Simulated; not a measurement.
# Magnetic state of TbCuGe from several starts, part 2 of 3

Does TbCuGe prefer parallel or opposed moments?

Plane-wave spin-polarised DFT; first run at PBE with U = 6 eV on Tb f; each input names its own settings.

So far, largest site moment (μB): step 2 (start 1: ferro ++) 6.05; step 3 (run 2 (antiferro q=(0,1/2,0) +−−+)) 6.07.

In doubt: a part-filled 4f shell, where there is one, can sit in one of many states, so energies may not be the lowest and differences between runs may mislead.

**4. Start 3: antiferro +−**

Level of this step: PBE with U = 6 eV on Tb f; plane-wave spin-polarised DFT, collinear, default PAW files, self-consistent single point.

The density is converged from the given moments; the state reached depends on that start.

The shells start from the occupation matrices of the lowest run so far, in the hope that the orders share one orbital state.

input.yaml reads:

```yaml
crystal:
  lattice:
    - [4.2196951254, 0.0, 0.0]
    - [-2.1098475627, 3.6543631748, 0.0]
    - [0.0, 0.0, 7.38856615]
  atoms:
    - { symbol: Tb, position: [0.0, 0.0, 0.75217883], spin: 6.0 }
    - { symbol: Tb, position: [0.0, 0.0, 0.25217883], spin: -6.0 }
    - { symbol: Cu, position: [0.66666667, 0.33333333, 0.52599314] }
    - { symbol: Cu, position: [0.33333333, 0.66666667, 0.02599314] }
    - { symbol: Ge, position: [0.33333333, 0.66666667, 0.48232703] }
    - { symbol: Ge, position: [0.66666667, 0.33333333, 0.98232703] }
magnetization:
  spin_polarized: true
kpoints:
  mp_grid: { grid: [12, 12, 6] }
hamiltonian:
  xc: pbe
  hubbard:
    occupation_matrices:
      a0_more:
        matrix:
          - [0.9963, 0.0, 0.0, 0.0, 0.0, 0.0, -0.0006]
          - [0.0, 0.9958, 0.0, 0.0, 0.0, 0.0, 0.0]
          - [0.0, 0.0, 0.9958, 0.0, 0.0, 0.0, 0.0]
          - [0.0, 0.0, 0.0, 0.996, 0.0, 0.0, 0.0]
          - [0.0, 0.0, 0.0, 0.0, 0.996, 0.0, 0.0]
          - [0.0, 0.0, 0.0, 0.0, 0.0, 0.9955, 0.0]
          - [-0.0006, 0.0, 0.0, 0.0, 0.0, 0.0, 0.9962]
      a0_less:
        matrix:
          - [0.5642, 0.0, -0.0021, -0.0016, 0.0, 0.0, -0.4925]
          - [0.0, 0.0045, 0.0, 0.0, 0.0002, 0.0, 0.0]
          - [-0.0021, 0.0, 0.0046, 0.0003, 0.0, 0.0, 0.0018]
          - [-0.0016, 0.0, 0.0003, 0.0073, 0.0, 0.0, 0.0011]
          - [0.0, 0.0002, 0.0, 0.0, 0.0073, -0.0001, 0.0]
          - [0.0, 0.0, 0.0, 0.0, -0.0001, 0.0033, 0.0]
          - [-0.4925, 0.0, 0.0018, 0.0011, 0.0, 0.0, 0.4389]
      a1_more:
        matrix:
          - [0.9963, 0.0, 0.0, 0.0, 0.0, 0.0, 0.0006]
          - [0.0, 0.9958, 0.0, 0.0, 0.0, 0.0, 0.0]
          - [0.0, 0.0, 0.9958, 0.0, 0.0, 0.0, 0.0]
          - [0.0, 0.0, 0.0, 0.996, 0.0, 0.0, 0.0]
          - [0.0, 0.0, 0.0, 0.0, 0.996, 0.0, 0.0]
          - [0.0, 0.0, 0.0, 0.0, 0.0, 0.9955, 0.0]
          - [0.0006, 0.0, 0.0, 0.0, 0.0, 0.0, 0.9962]
      a1_less:
        matrix:
          - [0.5642, 0.0, 0.0021, -0.0016, 0.0, 0.0, 0.4925]
          - [0.0, 0.0045, 0.0, 0.0, -0.0002, 0.0, 0.0]
          - [0.0021, 0.0, 0.0046, -0.0003, 0.0, 0.0, 0.0018]
          - [-0.0016, 0.0, -0.0003, 0.0073, 0.0, 0.0, -0.0011]
          - [0.0, -0.0002, 0.0, 0.0, 0.0073, 0.0001, 0.0]
          - [0.0, 0.0, 0.0, 0.0, 0.0001, 0.0033, 0.0]
          - [0.4925, 0.0, 0.0018, -0.0011, 0.0, 0.0, 0.4389]
    sites:
      - { site: 0, l: f, u_eff: 6.0, starting_ns: [{ spin: up, occupation_matrix: a0_more }, { spin: down, occupation_matrix: a0_less }] }
      - { site: 1, l: f, u_eff: 6.0, starting_ns: [{ spin: up, occupation_matrix: a1_less }, { spin: down, occupation_matrix: a1_more }] }
scf:
  occupations: { method: fermi_dirac, width: 0.05 }
  lower_state_search: "off"
checkpoint:
  write: ground.run
  compress: false
  write_wavefunctions: false
  write_every: 100000
```

The run is started by

```sh
$ dft run input.yaml --threads 4 --pin off --max-ram 8192MiB --backend cpu --events-out ev --progress --plain --runs-dir out
```

Numbers of over 12 decimals in the logs are rounded to 6 here.

The program printed:

```text
[...]
Free energy (F): -41730.891555 eV
[...]
Internal energy: -41730.882424 eV  (E = F + TS)
E sigma→0 (E₀):  -41730.886990 eV
Entropy (-TS):   -0.009131 eV (-1.522 meV/atom)
Fermi energy:    14.312934 eV
[...]
--- Specified on-site occupations, and those of the state reported ---
  electrons in the specified blocks: 16.0034 specified, 16.0035 found
[...]
Occupation matrices written to <dir>
[key lines of the parts left out:]
SCF converged after 19 iterations
Magnetization: -0.0000 μB (52.0000 up, 52.0000 down)
```

Elapsed: 3.7 min, on 4 threads of Arm Neoverse V1, shared host; peak memory 3.1 GiB; 14 min of CPU time.

Site moment by atom:

| atom | site moment (μB) |
| --- | --- |
| Tb1 | 6.07 |
| Tb2 | -6.07 |
| Cu3 | 0.00 |
| Cu4 | 0.00 |
| Ge5 | 0.00 |
| Ge6 | 0.00 |

The run ends antiferromagnetic, with moments up to 6.07 μB, 0.769 meV an atom below the first run in free energy.

**5. Run 4 (antiferro q=(0,1/2,1/2) +−+−)**

The shells start from the occupation matrices of the lowest run so far, in the hope that the orders share one orbital state.

This order needs a doubled cell of 12 atoms.

input.yaml, as its differences from that of step 4:

```diff
@@ -3,11 +3,17 @@
     - [4.2196951254, 0.0, 0.0]
-    - [-2.1098475627, 3.6543631748, 0.0]
-    - [0.0, 0.0, 7.38856615]
+    - [-4.2196951254, 7.3087263496, 0.0]
+    - [-2.1098475627, 3.6543631748, 7.38856615]
   atoms:
-    - { symbol: Tb, position: [0.0, 0.0, 0.75217883], spin: 6.0 }
-    - { symbol: Tb, position: [0.0, 0.0, 0.25217883], spin: -6.0 }
-    - { symbol: Cu, position: [0.66666667, 0.33333333, 0.52599314] }
-    - { symbol: Cu, position: [0.33333333, 0.66666667, 0.02599314] }
-    - { symbol: Ge, position: [0.33333333, 0.66666667, 0.48232703] }
-    - { symbol: Ge, position: [0.66666667, 0.33333333, 0.98232703] }
+    - { symbol: Tb, position: [0.0, 0.623910585, 0.75217883], spin: 6.0 }
+    - { symbol: Tb, position: [0.0, 0.123910585, 0.75217883], spin: -6.0 }
+    - { symbol: Tb, position: [0.0, 0.873910585, 0.25217883], spin: 6.0 }
+    - { symbol: Tb, position: [0.0, 0.373910585, 0.25217883], spin: -6.0 }
+    - { symbol: Cu, position: [0.66666667, 0.903670095, 0.52599314] }
+    - { symbol: Cu, position: [0.66666667, 0.403670095, 0.52599314] }
+    - { symbol: Cu, position: [0.33333333, 0.320336765, 0.02599314] }
+    - { symbol: Cu, position: [0.33333333, 0.820336765, 0.02599314] }
+    - { symbol: Ge, position: [0.33333333, 0.09216982, 0.48232703] }
+    - { symbol: Ge, position: [0.33333333, 0.59216982, 0.48232703] }
+    - { symbol: Ge, position: [0.66666667, 0.67550315, 0.98232703] }
+    - { symbol: Ge, position: [0.66666667, 0.17550315, 0.98232703] }
 magnetization:
@@ -15,3 +21,3 @@
 kpoints:
-  mp_grid: { grid: [12, 12, 6] }
+  mp_grid: { grid: [12, 12, 12] }
 hamiltonian:
@@ -58,3 +64,5 @@
       - { site: 0, l: f, u_eff: 6.0, starting_ns: [{ spin: up, occupation_matrix: a0_more }, { spin: down, occupation_matrix: a0_less }] }
-      - { site: 1, l: f, u_eff: 6.0, starting_ns: [{ spin: up, occupation_matrix: a1_less }, { spin: down, occupation_matrix: a1_more }] }
+      - { site: 1, l: f, u_eff: 6.0, starting_ns: [{ spin: up, occupation_matrix: a0_less }, { spin: down, occupation_matrix: a0_more }] }
+      - { site: 2, l: f, u_eff: 6.0, starting_ns: [{ spin: up, occupation_matrix: a1_more }, { spin: down, occupation_matrix: a1_less }] }
+      - { site: 3, l: f, u_eff: 6.0, starting_ns: [{ spin: up, occupation_matrix: a1_less }, { spin: down, occupation_matrix: a1_more }] }
 scf:
```

The program printed:

```text
Tb: projections on atomic orbitals take those of the free atom [Kr 4d10] 4f9 5s2 5p6 5d0 6s2, of charge +0.00 (hamiltonian.pseudopotentials.projection_atoms); the dataset's partial waves leave at most 4.5e-4 of an orbital's norm unspanned inside its sphere
Cu: projections on atomic orbitals take those of the free atom [Ne] 3s2 3p6 3d10 4s1, of charge +0.00 (hamiltonian.pseudopotentials.projection_atoms); the dataset's partial waves leave at most 2.0e-6 of an orbital's norm unspanned inside its sphere
[...]
with nothing else changed it takes a maximum of at least 13.99 GiB, with nothing to spare, and 15.39 GiB leaves up to a tenth: --max-ram 15.39GiB where that set the maximum, else more of the term that did, and with no share typed, where 15.39 GiB is over 0.88 of the host's memory or its container's limit, a share of 0.88 or more that holds the maximum too (--max-ram-frac F), where one does; The budget is ten eleventh [...]
```

Wall time 19 s (4 threads); peak memory 5 GiB.

The run ended with an error.

The program's message: “Error: memory limit exceeded: the `cold-start seed` phase needs 13.99 GiB against the run's memory maximum of 8.00 GiB; largest carriers: wavefunctions 8.84 GiB, hubbard atomic tables 4.55 GiB, unmode …”

The program's reason: memory limit exceeded: the `cold-start seed` phase needs 13.99 GiB against the run's memory maximum of 8.00 GiB.

**6. Order 5, typed as antiferro q=(0,1/2,0) +−+−**

The shells start from the occupation matrices of the lowest run so far, in the hope that the orders share one orbital state.

This order needs a doubled cell of 12 atoms.

input.yaml, the sections that differ from step 5:

```yaml
crystal:
  lattice:
    - [4.2196951254, 0.0, 0.0]
    - [-4.2196951254, 7.3087263496, 0.0]
    - [0.0, 0.0, 7.38856615]
  atoms:
    - { symbol: Tb, position: [0.0, 0.0, 0.75217883], spin: 6.0 }
    - { symbol: Tb, position: [0.0, 0.5, 0.75217883], spin: -6.0 }
    - { symbol: Tb, position: [0.0, 0.0, 0.25217883], spin: 6.0 }
    - { symbol: Tb, position: [0.0, 0.5, 0.25217883], spin: -6.0 }
    - { symbol: Cu, position: [0.66666667, 0.166666665, 0.52599314] }
    - { symbol: Cu, position: [0.66666667, 0.666666665, 0.52599314] }
    - { symbol: Cu, position: [0.33333333, 0.333333335, 0.02599314] }
    - { symbol: Cu, position: [0.33333333, 0.833333335, 0.02599314] }
    - { symbol: Ge, position: [0.33333333, 0.333333335, 0.48232703] }
    - { symbol: Ge, position: [0.33333333, 0.833333335, 0.48232703] }
    - { symbol: Ge, position: [0.66666667, 0.166666665, 0.98232703] }
    - { symbol: Ge, position: [0.66666667, 0.666666665, 0.98232703] }
kpoints:
  mp_grid: { grid: [12, 6, 6] }
# magnetization, hamiltonian, scf, checkpoint: as in step 5
```

The program printed:

```text
Tb: projections on atomic orbitals take those of the free atom [Kr 4d10] 4f9 5s2 5p6 5d0 6s2, of charge +0.00 (hamiltonian.pseudopotentials.projection_atoms); the dataset's partial waves leave at most 4.5e-4 of an orbital's norm unspanned inside its sphere
Cu: projections on atomic orbitals take those of the free atom [Ne] 3s2 3p6 3d10 4s1, of charge +0.00 (hamiltonian.pseudopotentials.projection_atoms); the dataset's partial waves leave at most 2.0e-6 of an orbital's norm unspanned inside its sphere
[...]
SCF iter  25: F=—  HF=-83461.789353 eV  |F-HF|=—  |Δ(HF+E_count)|=   1.96e-6  Δρ=1.46e-6 (↑1.46e-6 ↓1.46e-6)  dr2=4.97e-9  dr2_m=1.56e-9  M=0.000 μB ∫|m|=24.965 μB  β_m=0.41  ethr=1.65e-12  ⟨swp⟩=5.0  Hψ=45316  notcnv=0
SCF iter  26: F=—  HF=-83461.789355 eV  |F-HF|=—  |Δ(HF+E_count)|=   2.02e-6  Δρ=1.25e-6 (↑1.25e-6 ↓1.25e-6)  dr2=1.59e-9  dr2_m=1.52e-9  M=0.000 μB ∫|m|=24.965 μB  β_m=0.14  ethr=1.65e-12  ⟨swp⟩=5.0  Hψ=45668  notcnv=0
SCF iter  27: F=—  HF=-83461.789357 eV  |F-HF|=—  |Δ(HF+E_count)|=   1.76e-6  Δρ=1.21e-6 (↑1.21e-6 ↓1.21e-6)  dr2=1.28e-9  dr2_m=1.45e-9  M=0.000 μB ∫|m|=24.965 μB  β_m=0.16  ethr=1.00e-12  ⟨swp⟩=5.0  Hψ=45562  notcnv=0
```

Wall time 5.6 min (4 threads); peak memory 4.4 GiB.

Residual by cycle:

cycle, log10 residual and a bar from the least value:
```
        1        2.0 ##############################
        3        0.7 ##########################
        6       -0.4 ########################
        8       -2.4 ##################
       10       -1.6 ####################
       13       -4.0 ##############
       15       -5.6 #########
       18       -7.1 #####
       20       -7.2 #####
       22       -8.4 #
       25       -8.3 ##
       27       -8.9
```

The run was cut off at its time limit.

After 27 cycles the residual stands at 1.3e-9.

**7. Start 6: antiferro q=(0,0,1/2) +−+−**

A self-consistent run from these starting moments shows which magnetic state they lead to.

To compare like with like, the orbital state of the lowest run so far is carried over.

This order needs a doubled cell of 12 atoms.

input.yaml, the sections that differ from step 6:

```yaml
crystal:
  lattice:
    - [4.2196951254, 0.0, 0.0]
    - [-2.1098475627, 3.6543631748, 0.0]
    - [0.0, 0.0, 14.7771323]
  atoms:
    - { symbol: Tb, position: [0.0, 0.0, 0.376089415], spin: 6.0 }
    - { symbol: Tb, position: [0.0, 0.0, 0.876089415], spin: -6.0 }
    - { symbol: Tb, position: [0.0, 0.0, 0.126089415], spin: 6.0 }
    - { symbol: Tb, position: [0.0, 0.0, 0.626089415], spin: -6.0 }
    - { symbol: Cu, position: [0.66666667, 0.33333333, 0.26299657] }
    - { symbol: Cu, position: [0.66666667, 0.33333333, 0.76299657] }
    - { symbol: Cu, position: [0.33333333, 0.66666667, 0.01299657] }
    - { symbol: Cu, position: [0.33333333, 0.66666667, 0.51299657] }
    - { symbol: Ge, position: [0.33333333, 0.66666667, 0.241163515] }
    - { symbol: Ge, position: [0.33333333, 0.66666667, 0.741163515] }
    - { symbol: Ge, position: [0.66666667, 0.33333333, 0.491163515] }
    - { symbol: Ge, position: [0.66666667, 0.33333333, 0.991163515] }
kpoints:
  mp_grid: { grid: [12, 12, 3] }
# magnetization, hamiltonian, scf, checkpoint: as in step 6
```

The program printed:

```text
[...]
Crystal: 12 atoms, lattice volume = 227.868 Å³
Basis set: ecut = 420 eV, 4447 PW (Γ)
Bands: 140, of which v1, the nominal top of the filled ones, is band 104 counted from 1 (103 counted from 0)
Symmetry: 2 space group operations
k-points: 121 of 432 (time reversal used)
[...]
Starting moments: Σ|m| = 24 μB on 4 of 12 sites
[...]
Free energy (F): -83461.787891 eV
[...]
Internal energy: -83461.771605 eV  (E = F + TS)
E sigma→0 (E₀):  -83461.779748 eV
Entropy (-TS):   -0.016286 eV (-1.357 meV/atom)
Fermi energy:    14.294546 eV
[...]
--- Specified on-site occupations, and those of the state reported ---
  electrons in the specified blocks: 32.0068 specified, 32.0102 found
[...]
Occupation matrices written to <dir>
[key lines of the parts left out:]
SCF converged after 21 iterations
Magnetization: 0.0000 μB (104.0000 up, 104.0000 down)
```

Run time: 5.2 min. Hardware: 4 threads; peak memory 5.2 GiB; 21 min of CPU time.

The run ends antiferromagnetic, with moments up to 6.07 μB, 1.17 meV an atom below the first run in free energy.

**8. Order 7, typed as antiferro q=(0,1/2,0) +−−+**

The same order again, its shells started from the orbital state of the lowest run.

input.yaml reads:

```yaml
crystal:
  lattice:
    - [4.2196951254, 0.0, 0.0]
    - [-4.2196951254, 7.3087263496, 0.0]
    - [0.0, 0.0, 7.38856615]
  atoms:
    - { symbol: Tb, position: [0.0, 0.0, 0.75217883], spin: 6.0 }
    - { symbol: Tb, position: [0.0, 0.5, 0.75217883], spin: -6.0 }
    - { symbol: Tb, position: [0.0, 0.0, 0.25217883], spin: -6.0 }
    - { symbol: Tb, position: [0.0, 0.5, 0.25217883], spin: 6.0 }
    - { symbol: Cu, position: [0.66666667, 0.166666665, 0.52599314] }
    - { symbol: Cu, position: [0.66666667, 0.666666665, 0.52599314] }
    - { symbol: Cu, position: [0.33333333, 0.333333335, 0.02599314] }
    - { symbol: Cu, position: [0.33333333, 0.833333335, 0.02599314] }
    - { symbol: Ge, position: [0.33333333, 0.333333335, 0.48232703] }
    - { symbol: Ge, position: [0.33333333, 0.833333335, 0.48232703] }
    - { symbol: Ge, position: [0.66666667, 0.166666665, 0.98232703] }
    - { symbol: Ge, position: [0.66666667, 0.666666665, 0.98232703] }
magnetization:
  spin_polarized: true
kpoints:
  mp_grid: { grid: [12, 6, 6] }
hamiltonian:
  xc: pbe
  hubbard:
    occupation_matrices:
      a0_more:
        matrix:
          - [0.9964, 0.0, 0.0, 0.0, 0.0, 0.0, -0.0006]
          - [0.0, 0.9958, 0.0, 0.0, 0.0, 0.0, 0.0]
          - [0.0, 0.0, 0.9958, 0.0, 0.0, 0.0, 0.0]
          - [0.0, 0.0, 0.0, 0.996, 0.0, 0.0, 0.0]
          - [0.0, 0.0, 0.0, 0.0, 0.996, 0.0, 0.0]
          - [0.0, 0.0, 0.0, 0.0, 0.0, 0.9955, 0.0]
          - [-0.0006, 0.0, 0.0, 0.0, 0.0, 0.0, 0.9962]
      a0_less:
        matrix:
          - [0.5636, 0.0, -0.0022, -0.001, 0.0, 0.0, -0.4924]
          - [0.0, 0.0045, 0.0, 0.0, 0.0003, 0.0, 0.0]
          - [-0.0022, 0.0, 0.0045, 0.0003, 0.0, 0.0, 0.0019]
          - [-0.001, 0.0, 0.0003, 0.0075, 0.0, 0.0, 0.0008]
          - [0.0, 0.0003, 0.0, 0.0, 0.0075, 0.0, 0.0]
          - [0.0, 0.0, 0.0, 0.0, 0.0, 0.0032, 0.0]
          - [-0.4924, 0.0, 0.0019, 0.0008, 0.0, 0.0, 0.4398]
      a1_more:
        matrix:
          - [0.9964, 0.0, 0.0, 0.0, 0.0, 0.0, 0.0005]
          - [0.0, 0.9958, 0.0, 0.0, 0.0, 0.0, 0.0]
          - [0.0, 0.0, 0.9958, 0.0, 0.0, 0.0, 0.0]
          - [0.0, 0.0, 0.0, 0.996, 0.0, 0.0, 0.0]
          - [0.0, 0.0, 0.0, 0.0, 0.996, 0.0, 0.0]
          - [0.0, 0.0, 0.0, 0.0, 0.0, 0.9955, 0.0]
          - [0.0005, 0.0, 0.0, 0.0, 0.0, 0.0, 0.9962]
      a1_less:
        matrix:
          - [0.5633, 0.0, 0.0022, -0.001, 0.0, 0.0, 0.4926]
          - [0.0, 0.0046, 0.0, 0.0, -0.0002, 0.0, 0.0]
          - [0.0022, 0.0, 0.0046, -0.0002, 0.0, 0.0, 0.0019]
          - [-0.001, 0.0, -0.0002, 0.0075, 0.0, 0.0, -0.0009]
          - [0.0, -0.0002, 0.0, 0.0, 0.0075, 0.0, 0.0]
          - [0.0, 0.0, 0.0, 0.0, 0.0, 0.0033, 0.0]
          - [0.4926, 0.0, 0.0019, -0.0009, 0.0, 0.0, 0.4398]
    sites:
      - { site: 0, l: f, u_eff: 6.0, starting_ns: [{ spin: up, occupation_matrix: a0_more }, { spin: down, occupation_matrix: a0_less }] }
      - { site: 1, l: f, u_eff: 6.0, starting_ns: [{ spin: up, occupation_matrix: a0_less }, { spin: down, occupation_matrix: a0_more }] }
      - { site: 2, l: f, u_eff: 6.0, starting_ns: [{ spin: up, occupation_matrix: a1_less }, { spin: down, occupation_matrix: a1_more }] }
      - { site: 3, l: f, u_eff: 6.0, starting_ns: [{ spin: up, occupation_matrix: a1_more }, { spin: down, occupation_matrix: a1_less }] }
scf:
  occupations: { method: fermi_dirac, width: 0.05 }
  lower_state_search: "off"
checkpoint:
  write: ground.run
  compress: false
  write_wavefunctions: false
  write_every: 100000
```

The program printed:

```text
[...]
SCF iter  18: F=—  HF=-83461.785379 eV  |F-HF|=—  |Δ(HF+E_count)|=   3.66e-7  Δρ=3.11e-6 (↑3.11e-6 ↓3.11e-6)  dr2=3.76e-8  dr2_m=4.96e-9  M=0.000 μB ∫|m|=24.894 μB  β_m=0.89  ethr=4.81e-11  ⟨swp⟩=3.0  Hψ=59024  notcnv=0
SCF iter  19: F=—  HF=-83461.785380 eV  |F-HF|=—  |Δ(HF+E_count)|=   4.81e-7  Δρ=2.82e-6 (↑2.82e-6 ↓2.82e-6)  dr2=4.15e-8  dr2_m=2.46e-9  M=0.000 μB ∫|m|=24.894 μB  β_m=0.95  ethr=1.81e-11  ⟨swp⟩=4.0  Hψ=50396  notcnv=0
Error: SIGTERM received: cancelled by the caller after 19 completed SCF iterations
```

Run time: 4.6 min. Hardware: 4 threads; peak memory 5.6 GiB.

Residual by cycle:

cycle, log10 residual and a bar from the least value:
```
        1        2.0 ##############################
        3        0.7 ##########################
        4        0.0 ########################
        6       -0.4 ######################
        8       -2.4 ################
        9       -2.2 #################
       11       -3.0 ##############
       12       -4.1 ##########
       14       -5.3 #######
       16       -5.4 ######
       17       -6.5 ###
       19       -7.4
```

The run was cut off at its time limit.

After 19 cycles the residual stands at 4.2e-8.

The program's message: “Error: SIGTERM received: cancelled by the caller after 19 completed SCF iterations”

(Continued in part 3 of 3.)

[Logs and program files are shortened in this print: banners, set-up blocks, solver, clock and traceback lines can be left out without a mark of their own.]

[Logs are printed without paths, hosts, clocks, repeated set-up lines and the standing remarks that a program may print on its own settings, such as how far it seeks lower states.]

[Hosts, paths, dates, database ids (printed as entryN), source tags and the programs' standing remarks are cut or masked in the printed files.]

[Where a cell is said to come from a database of computed structures, the database is the Materials Project.]
